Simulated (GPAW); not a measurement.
# BaHCl (P4/nmm): G0W0 on several meshes in GPAW

Aim: the GW shift of BaHCl (P4/nmm) against the k mesh.

Program: GPAW 26.7.0. Level of theory: LDA and many-body steps on it, plane waves. Results are calculated unless marked as measured.

## (1) The structure

It takes space group P4/nmm (No. 129, tetragonal). The conventional cell has a = 4.408 Å, b = 4.408 Å, c = 7.202 Å, α = 90.00°, β = 90.00°, γ = 90.00°. Nearest to Ba lie 4 H at 2.69 Å and 6 Cl at 3.13 to 4.07 Å. H has 4 Ba at 2.69 Å nearest. Cl has 6 Ba at 3.13 to 4.07 Å and 4 H at 3.35 Å nearest. Farther neighbours and most contacts between anions are not listed.

Coordinates:

```cif
data_structure
_symmetry_space_group_name_H-M 'P 1'
_symmetry_Int_Tables_number 1
_cell_length_a 4.4080
_cell_length_b 4.4080
_cell_length_c 7.2020
_cell_angle_alpha 90.000
_cell_angle_beta 90.000
_cell_angle_gamma 90.000
_cell_volume 139.94
loop_
_atom_site_label
_atom_site_type_symbol
_atom_site_fract_x
_atom_site_fract_y
_atom_site_fract_z
_atom_site_occupancy
Ba1 Ba 0.00000 0.50000 0.21500 1
Ba2 Ba 0.50000 0.00000 0.78500 1
H3 H 0.00000 0.00000 0.00000 1
H4 H 0.50000 0.50000 0.00000 1
Cl5 Cl 0.00000 0.50000 0.65000 1
Cl6 Cl 0.50000 0.00000 0.35000 1
```

The cell and positions come from the Crystallography Open Database and are kept as given unless a step says otherwise. Spin-orbit coupling is left out unless a step names it.

## (2) Empty states on the mesh, 2×2×2 mesh, 480 bands

This step: GPAW 26.7.0; DFT, LDA, plane waves, PAW.

The sums over transitions need many empty states on a uniform mesh; this step solves for them.

run.py reads:

```python
import json
import numpy as np
from gpaw.mpi import world
from gpaw import GPAW

calc = GPAW('gs.gpw').fixed_density(kpts={'size': (2, 2, 2), 'gamma': True},
    parallel={'domain': 1, 'band': 1},
    txt='nscf.txt')
calc.diagonalize_full_hamiltonian(nbands=480)
calc.write('full.gpw', mode='all')
res = {}
kpts = calc.get_ibz_k_points()
res['kpts'] = kpts
res['eigenvalues'] = [calc.get_eigenvalues(kpt=k) for k in range(len(kpts))]
res['n_electrons'] = calc.get_number_of_electrons()

if world.rank == 0:
    with open('result.json', 'w') as f:
        json.dump(res, f, default=lambda x: x.tolist())
```

Started as:

```bash
$ mpirun -n 4 gpaw python run.py
```

Numbers of over 12 decimals in the logs are rounded to 6 here.

The log of the run:

```text
Diagonalizing LCAO Hamiltonian
Converting LCAO to pw mode
convergence criteria:
- Maximum integral of absolute [eigenst]ate change: 4e-08 eV^2 / valence electron
maximum number of iterations: 100

SCF iterations
|iter     |     time |      energy | eigst |  dens |
|iter:   1|  |             | +1.52 |       |
|iter:   2|  |             | +0.14 |       |
|iter:   3|  |             | -0.41 |       |
[...]
|iter:  31|  |             | -7.09 |       |
|iter:  32|  |             | -7.30 |       |
|iter:  33|  |             | -7.50c|       |
SCF steps: 33
  __  _  _
 | _ |_)|_||  |
 |__||  | ||/\| - 26.7.0

Input parameters:
  mode=PW(ecut=600.0),
  convergence={'density': 1e-06, 'bands': -3},
  gpts=array([25, 25, 42]),
  kpts=MonkhorstPack(size=(2, 2, 2), gamma=True),
  maxiter=100,
  nbands=27,
  occupations=Occupations(name='fermi-dirac', width=0.001, fixmagmom=False),
  parallel={'domain': 1, 'band': 1},
  xc=XC(name='LDA')
Matrix size: 4693x4693
# Writing to full.gpw (mode='all')
  [... matrices ...]

timing:  # [seconds]
  Total: 182.700  # ━━━━━━━━━━━━━━━━━━━━━━━━━━━━━━━━━━━━━━━━━━━━━━━━━━━━━━━━━
```

Run time: 3.3 min. Hardware: 4 MPI ranks of Arm Neoverse V1, shared host; peak memory 6.8 GiB; 13 min of CPU time.

Numbers from this step:

```yaml
gap: 2.998 eV
k_of_the_valence_top: 0, 0, 0.5
k_of_the_conduction_bottom: 0, 0, 0.5
least_direct_gap: 2.998 eV
k_points_computed: 6
lowest_point_of_the_top_converged_band_above_the_valence_top: 118.1076 eV
```

On this mesh the gap is 2.998 eV.

## (3) 2×2×2

Now the one-shot GW correction: screening in the RPA, then the self-energy of the levels asked for.

This step: G0W0 on LDA, plane waves, PAW.

run.py reads:

```python
import json
import numpy as np
from gpaw.mpi import world
from gpaw.response.g0w0 import G0W0

gw = G0W0('full.gpw',
    filename='gw',
    kpts=[0, 1],
    bands=(16, 20),
    ecut=78,
    nbands=218,
    integrate_gamma='WS',
    ppa=True)
gw.calculate()
res = {mode: {k: v for k, v in r.items() if k != 'sigma_eskwn'}
       for mode, r in gw.all_results.items()}

if world.rank == 0:
    with open('result.json', 'w') as f:
        json.dump(res, f, default=lambda x: x.tolist())
```

Started as:

```bash
$ mpirun -n 4 gpaw python run.py
```

The log of the run:

```text
Using integrator: PointIntegrator
FrequencyGridDescriptor(from 0.000+0.000j to 0.000+27.211j eV, 2 points)
Nonperiodic BCs:  [False False False]
Using integrator: PointIntegrator
FrequencyGridDescriptor(from 0.000+0.000j to 0.000+27.211j eV, 2 points)
Nonperiodic BCs:  [False False False]
  ___  _ _ _
 |   || | | |
 | | || | | |
 |__ ||_____|
 |___|

BZ k-points: Symmetries present (total): 8

  [... matrices ...]
8 k-points: 2 x 2 x 2 Monkhorst-Pack grid + [1/4,1/4,1/4]
6 k-points in the irreducible part of the Brillouin zone
       k-points in crystal coordinates                weights
   0:     0.00000000    0.00000000    0.00000000          1/8
   1:     0.00000000    0.00000000    0.50000000          1/8
   2:     0.50000000    0.00000000    0.00000000          2/8
   3:     0.50000000    0.00000000    0.50000000          2/8
   4:     0.50000000    0.50000000    0.00000000          1/8
   5:     0.50000000    0.50000000    0.50000000          1/8

Distributing spins, k-points and bands (1 x 2 x 4) over 4 processes
Number of blocks: 1

Quasi particle states:
k-points (IBZ indices): [0, 1]
Band range: (16, 20)
  [... matrices ...]
Computational parameters:
Plane wave cut-off: 78 eV
Number of bands: 218
Coulomb cutoff: None
Broadening: 0.1 eV

fxc modes: GW
Kernel: RPA
Using Godby-Needs plasmon-pole approximation:
  Fitting energy: i*E0, E0 = 1.000 Hartree
Summing all q:

Calculating screened Coulomb potential
No Coulomb truncation
FrequencyGridDescriptor(from 0.000+0.000j to 0.000+27.211j eV, 2 points)
Removing empty qpoint cache files...

Calculating chi0 body with:
    Ground state adapter containing:
    Number of spins: 1
    Number of kpoints: 8
    Number of irreducible kpoints: 6
    Number of completely occupied states: 18
    Number of partially occupied states: 18
    Occupied states memory: 7.209778 M / cpu

    Linear response parametrization:
    q_c: [0.0, 0.0, 0.0]
    Number of frequency points: 2
    Planewave cutoff: 78.0
    Number of bands: 218
    Number of planewaves: 215
    Broadening (eta): 1e-06
    comm.size: 4
    kncomm.size: 4
    blockcomm.size: 1

    Memory estimate of potentially large arrays:
        chi0_wGG: 1.410675 M / cpu
Integrating chi0 body.

Symmetries of q_c:
    Direct symmetries (Uq -> q): 8
    Indirect symmetries (TUq -> q): 8
In total 16 allowed symmetries.

  [... matrices ...]
6 groups of equivalent kpoints. 25.0% reduction.

Integral kind: response function
Integrating chi0 head and wings.

Symmetries of q_c:
    Direct symmetries (Uq -> q): 8
    Indirect symmetries (TUq -> q): 8
In total 16 allowed symmetries.

  [... matrices ...]
6 groups of equivalent kpoints. 25.0% reduction.

Integral kind: response function wings

Calculating chi0 body with:
    Ground state adapter containing:
    Number of spins: 1
    Number of kpoints: 8
    Number of irreducible kpoints: 6
    Number of completely occupied states: 18
    Number of partially occupied states: 18
    Occupied states memory: 7.209778 M / cpu

    Linear response parametrization:
[... the further q-points ...]

Results:
f:      Occupation numbers
eps:     KS-eigenvalues [eV]
vxc:     KS vxc [eV]
exx:     Exact exchange [eV]
sigma:   Self-energies [eV]
dsigma:  Self-energy derivatives
Z:       Renormalization factors
qp:      QP-energies [eV]

k-point 0 (0): (0.000, 0.000, 0.000)                GW
band       f     eps     vxc     exx   sigma  dsigma       Z      qp
                                                                   GW
  16   1.000   2.919 -11.676 -15.085   2.029  -0.272   0.786   1.834
  17   1.000   3.547 -10.465 -13.372   1.590  -0.263   0.792   2.505
  18   0.000   7.447 -10.205  -5.419  -3.516  -0.188   0.842   8.516
  19   0.000   8.028 -11.459  -6.430  -3.642  -0.195   0.837   9.189

k-point 1 (1): (0.000, 0.000, 0.500)                GW
band       f     eps     vxc     exx   sigma  dsigma       Z      qp
                                                                   GW
  16   1.000   3.591 -10.524 -13.506   1.637  -0.264   0.791   2.526
  17   1.000   3.841 -14.108 -17.487   2.102  -0.256   0.796   2.824
  18   0.000   6.840  -9.547  -5.026  -3.381  -0.184   0.845   7.803
  19   0.000   7.756 -10.662  -5.845  -3.600  -0.187   0.842   8.781
```

Wall time 34 s (4 MPI ranks); peak memory 1.6 GiB.

Numbers from this step:

```yaml
g0w0_gap_on_the_points_computed: 4.979 eV
least_direct_g0w0_gap_on_the_computed_points: 4.979 eV
z_at_the_valence_top: 0.7964
z_at_the_conduction_bottom: 0.8447
starting_gap_on_the_mesh: 2.998 eV
k_of_the_valence_top: 0, 0, 0.5
k_of_the_conduction_bottom: 0, 0, 0.5
```

The gap on the mesh goes from 3.00 eV to 4.98 eV, a correction of +1.98 eV.

## (4) Empty states on the mesh, 2×2×1 mesh, 228 bands

This step: DFT, LDA, plane waves, PAW.

run.py reads:

```python
import json
import numpy as np
from gpaw.mpi import world
from gpaw import GPAW

calc = GPAW('gs.gpw').fixed_density(kpts={'size': (2, 2, 1), 'gamma': True},
    nbands=266,
    convergence={'bands': 228},
    txt='nscf.txt')
calc.write('full.gpw', mode='all')
res = {}
kpts = calc.get_ibz_k_points()
res['kpts'] = kpts
res['eigenvalues'] = [calc.get_eigenvalues(kpt=k) for k in range(len(kpts))]
res['n_electrons'] = calc.get_number_of_electrons()

if world.rank == 0:
    with open('result.json', 'w') as f:
        json.dump(res, f, default=lambda x: x.tolist())
```

Started as:

```bash
$ mpirun -n 4 gpaw python run.py
```

The log of the run:

```text
Diagonalizing LCAO Hamiltonian
Converting LCAO to pw mode
convergence criteria:
- Maximum integral of absolute [eigenst]ate change: 4e-08 eV^2 / valence electron
maximum number of iterations: 100

SCF iterations
|iter     |     time |      energy | eigst |  dens |
|iter:   1|  |             | +4.43 |       |
|iter:   2|  |             | +3.25 |       |
|iter:   3|  |             | +2.13 |       |
[...]
|iter:  15|  |             | -6.81 |       |
|iter:  16|  |             | -7.00 |       |
|iter:  17|  |             | -7.47c|       |
SCF steps: 17
  __  _  _
 | _ |_)|_||  |
 |__||  | ||/\| - 26.7.0

Input parameters:
  mode=PW(ecut=600.0),
  convergence={'bands': 228},
  gpts=array([25, 25, 42]),
  kpts=MonkhorstPack(size=(2, 2, 1), gamma=True),
  maxiter=100,
  nbands=266,
  occupations=Occupations(name='fermi-dirac', width=0.001, fixmagmom=False),
  parallel={},
  xc=XC(name='LDA')
# Writing to full.gpw (mode='all')
  [... matrices ...]

timing:  # [seconds]
  Total: 0.079  # ━━━━━━━━━━━━━━━━━━━━━━━━━━━━━━━━━━━━━━━━━━━━━━━━━━━━━━━━━━━
```

Elapsed: 47 s, on 4 MPI ranks; peak memory 0.8 GiB; 3.1 min of CPU time.

This step gave:

```
gap                                                           : 3.898 eV
k of the valence top                                          : 0.5, 0, 0
k of the conduction bottom                                    : 0, 0, 0
least direct gap                                              : 3.899 eV
k points computed                                             : 3
lowest point of the top converged band, above the valence top : 69.3141 eV
```

On this mesh the gap is 3.898 eV.

## (5) 2×2×1

This step: G0W0 on LDA, plane waves, PAW.

run.py reads:

```python
import json
import numpy as np
from gpaw.mpi import world
from gpaw.response.g0w0 import G0W0

gw = G0W0('full.gpw',
    filename='gw',
    kpts=[0, 1],
    bands=(16, 20),
    ecut=78,
    nbands=218,
    integrate_gamma='WS',
    ppa=True)
gw.calculate()
res = {mode: {k: v for k, v in r.items() if k != 'sigma_eskwn'}
       for mode, r in gw.all_results.items()}

if world.rank == 0:
    with open('result.json', 'w') as f:
        json.dump(res, f, default=lambda x: x.tolist())
```

Started as:

```bash
$ mpirun -n 4 gpaw python run.py
```

The log of the run:

```text
Using integrator: PointIntegrator
FrequencyGridDescriptor(from 0.000+0.000j to 0.000+27.211j eV, 2 points)
Nonperiodic BCs:  [False False False]
Using integrator: PointIntegrator
FrequencyGridDescriptor(from 0.000+0.000j to 0.000+27.211j eV, 2 points)
Nonperiodic BCs:  [False False False]
  ___  _ _ _
 |   || | | |
 | | || | | |
 |__ ||_____|
 |___|

BZ k-points: Symmetries present (total): 8

  [... matrices ...]
4 k-points: 2 x 2 x 1 Monkhorst-Pack grid + [1/4,1/4,0.000000]
3 k-points in the irreducible part of the Brillouin zone
       k-points in crystal coordinates                weights
   0:     0.00000000    0.00000000    0.00000000          1/4
   1:     0.50000000    0.00000000    0.00000000          2/4
   2:     0.50000000    0.50000000    0.00000000          1/4

Distributing spins, k-points and bands (1 x 2 x 4) over 4 processes
Number of blocks: 1

Quasi particle states:
k-points (IBZ indices): [0, 1]
Band range: (16, 20)
  [... matrices ...]
Computational parameters:
Plane wave cut-off: 78 eV
Number of bands: 218
Coulomb cutoff: None
Broadening: 0.1 eV

fxc modes: GW
Kernel: RPA
Using Godby-Needs plasmon-pole approximation:
  Fitting energy: i*E0, E0 = 1.000 Hartree
Summing all q:

Calculating screened Coulomb potential
No Coulomb truncation
FrequencyGridDescriptor(from 0.000+0.000j to 0.000+27.211j eV, 2 points)
Removing empty qpoint cache files...

Calculating chi0 body with:
    Ground state adapter containing:
    Number of spins: 1
    Number of kpoints: 4
    Number of irreducible kpoints: 3
    Number of completely occupied states: 18
    Number of partially occupied states: 18
    Occupied states memory: 7.209778 M / cpu

    Linear response parametrization:
    q_c: [0.0, 0.0, 0.0]
    Number of frequency points: 2
    Planewave cutoff: 78.0
    Number of bands: 218
    Number of planewaves: 215
    Broadening (eta): 1e-06
    comm.size: 4
    kncomm.size: 4
    blockcomm.size: 1

    Memory estimate of potentially large arrays:
        chi0_wGG: 1.410675 M / cpu
Integrating chi0 body.

Symmetries of q_c:
    Direct symmetries (Uq -> q): 8
    Indirect symmetries (TUq -> q): 8
In total 16 allowed symmetries.

  [... matrices ...]
3 groups of equivalent kpoints. 25.0% reduction.

Integral kind: response function
Integrating chi0 head and wings.

Symmetries of q_c:
    Direct symmetries (Uq -> q): 8
    Indirect symmetries (TUq -> q): 8
In total 16 allowed symmetries.

  [... matrices ...]
3 groups of equivalent kpoints. 25.0% reduction.

Integral kind: response function wings

Calculating chi0 body with:
    Ground state adapter containing:
    Number of spins: 1
    Number of kpoints: 4
    Number of irreducible kpoints: 3
    Number of completely occupied states: 18
    Number of partially occupied states: 18
    Occupied states memory: 7.209778 M / cpu

    Linear response parametrization:
[... the further q-points ...]

Results:
f:      Occupation numbers
eps:     KS-eigenvalues [eV]
vxc:     KS vxc [eV]
exx:     Exact exchange [eV]
sigma:   Self-energies [eV]
dsigma:  Self-energy derivatives
Z:       Renormalization factors
qp:      QP-energies [eV]

k-point 0 (0): (0.000, 0.000, 0.000)                GW
band       f     eps     vxc     exx   sigma  dsigma       Z      qp
                                                                   GW
  16   1.000   2.919 -11.676 -15.002   2.019  -0.265   0.790   1.886
  17   1.000   3.547 -10.465 -13.245   1.577  -0.260   0.794   2.592
  18   0.000   7.447 -10.205  -5.414  -3.566  -0.190   0.840   8.476
[...]
k-point 1 (1): (0.500, 0.000, 0.000)                GW
band       f     eps     vxc     exx   sigma  dsigma       Z      qp
                                                                   GW
[...]
18   0.000   8.457 -11.014  -5.852  -3.760  -0.197   0.835   9.627
  19   0.000   8.457 -11.014  -5.852  -3.760  -0.197   0.835   9.627
```

Run time: 15 s. Hardware: 4 MPI ranks; peak memory 1.5 GiB.

Numbers from this step:

| Property | Result |
| --- | --- |
| G0W0 gap on the points computed | 5.884 eV |
| least direct G0W0 gap on the computed points | 5.884 eV |
| Z at the valence top | 0.7940 |
| Z at the conduction bottom | 0.8401 |
| starting gap on the mesh | 3.898 eV |
| k of the valence top | 0, 0, 0 |
| k of the conduction bottom | 0, 0, 0 |

Against G0W0 in GPAW (2×2×2 mesh, 218 bands, screening to 78 eV, Godby-Needs plasmon pole), the gap moves by +0.904 eV.

## (6) The runs together

Times are wall times on 4 MPI ranks of Arm Neoverse V1, shared host, good to a factor of about two.

| run | mesh | bands | screening cutoff (eV) | DFT gap (eV) | gap on the mesh (eV) | direct (eV) | time |
| --- | --- | --- | --- | --- | --- | --- | --- |
| 2×2×2 | 2×2×2 | 218 | 78 | 2.998 | 4.979 | 4.979 | 34 s |
| 2×2×1 | 2×2×1 | 218 | 78 | 3.898 | 5.884 | 5.884 | 15 s |

## (7) Summary of results

| Quantity | Value |
| --- | --- |
| 2×2×2 | 4.979 eV |
| 2×2×1 | 5.884 eV |
| known limits | not at the basis limit; no spin-orbit coupling; coarse k mesh |

2×2×1: +0.904 eV against 2×2×2, +0.899 eV of it in the start. Bands and cutoff are finite, so the gap is not at the basis limit. The miss can reach some tenths of an eV and take either sign; the mesh is an error of its own. These stock PAW sets were not made for GW. In the G0W0 runs levels were corrected at 2 k points alone, so a gap called «on the mesh» is the least over those, and an edge elsewhere would be missed. The 2×2×2 mesh is coarse for this cell, which bears on the long-range parts of exchange and screening. Mesh or cutoff lie under what a gap needs, so these runs test behaviour and cost; their gaps are not to be quoted. The many-body steps are scalar-relativistic: spin-orbit coupling is not in them.

[Paths, hosts, dates, memory and timing lines, banners, echoed tables and standing remarks are left out of the program output.]

[Logs are printed without paths, hosts, clocks, repeated set-up lines and the standing remarks that a program may print on its own settings, such as how far it seeks lower states.]

[Runs of the session that timed out or met a known fault of the program may be left out.]

[Hosts, paths, dates, database ids (printed as entryN), source tags and the programs' standing remarks are cut or masked in the printed files.]
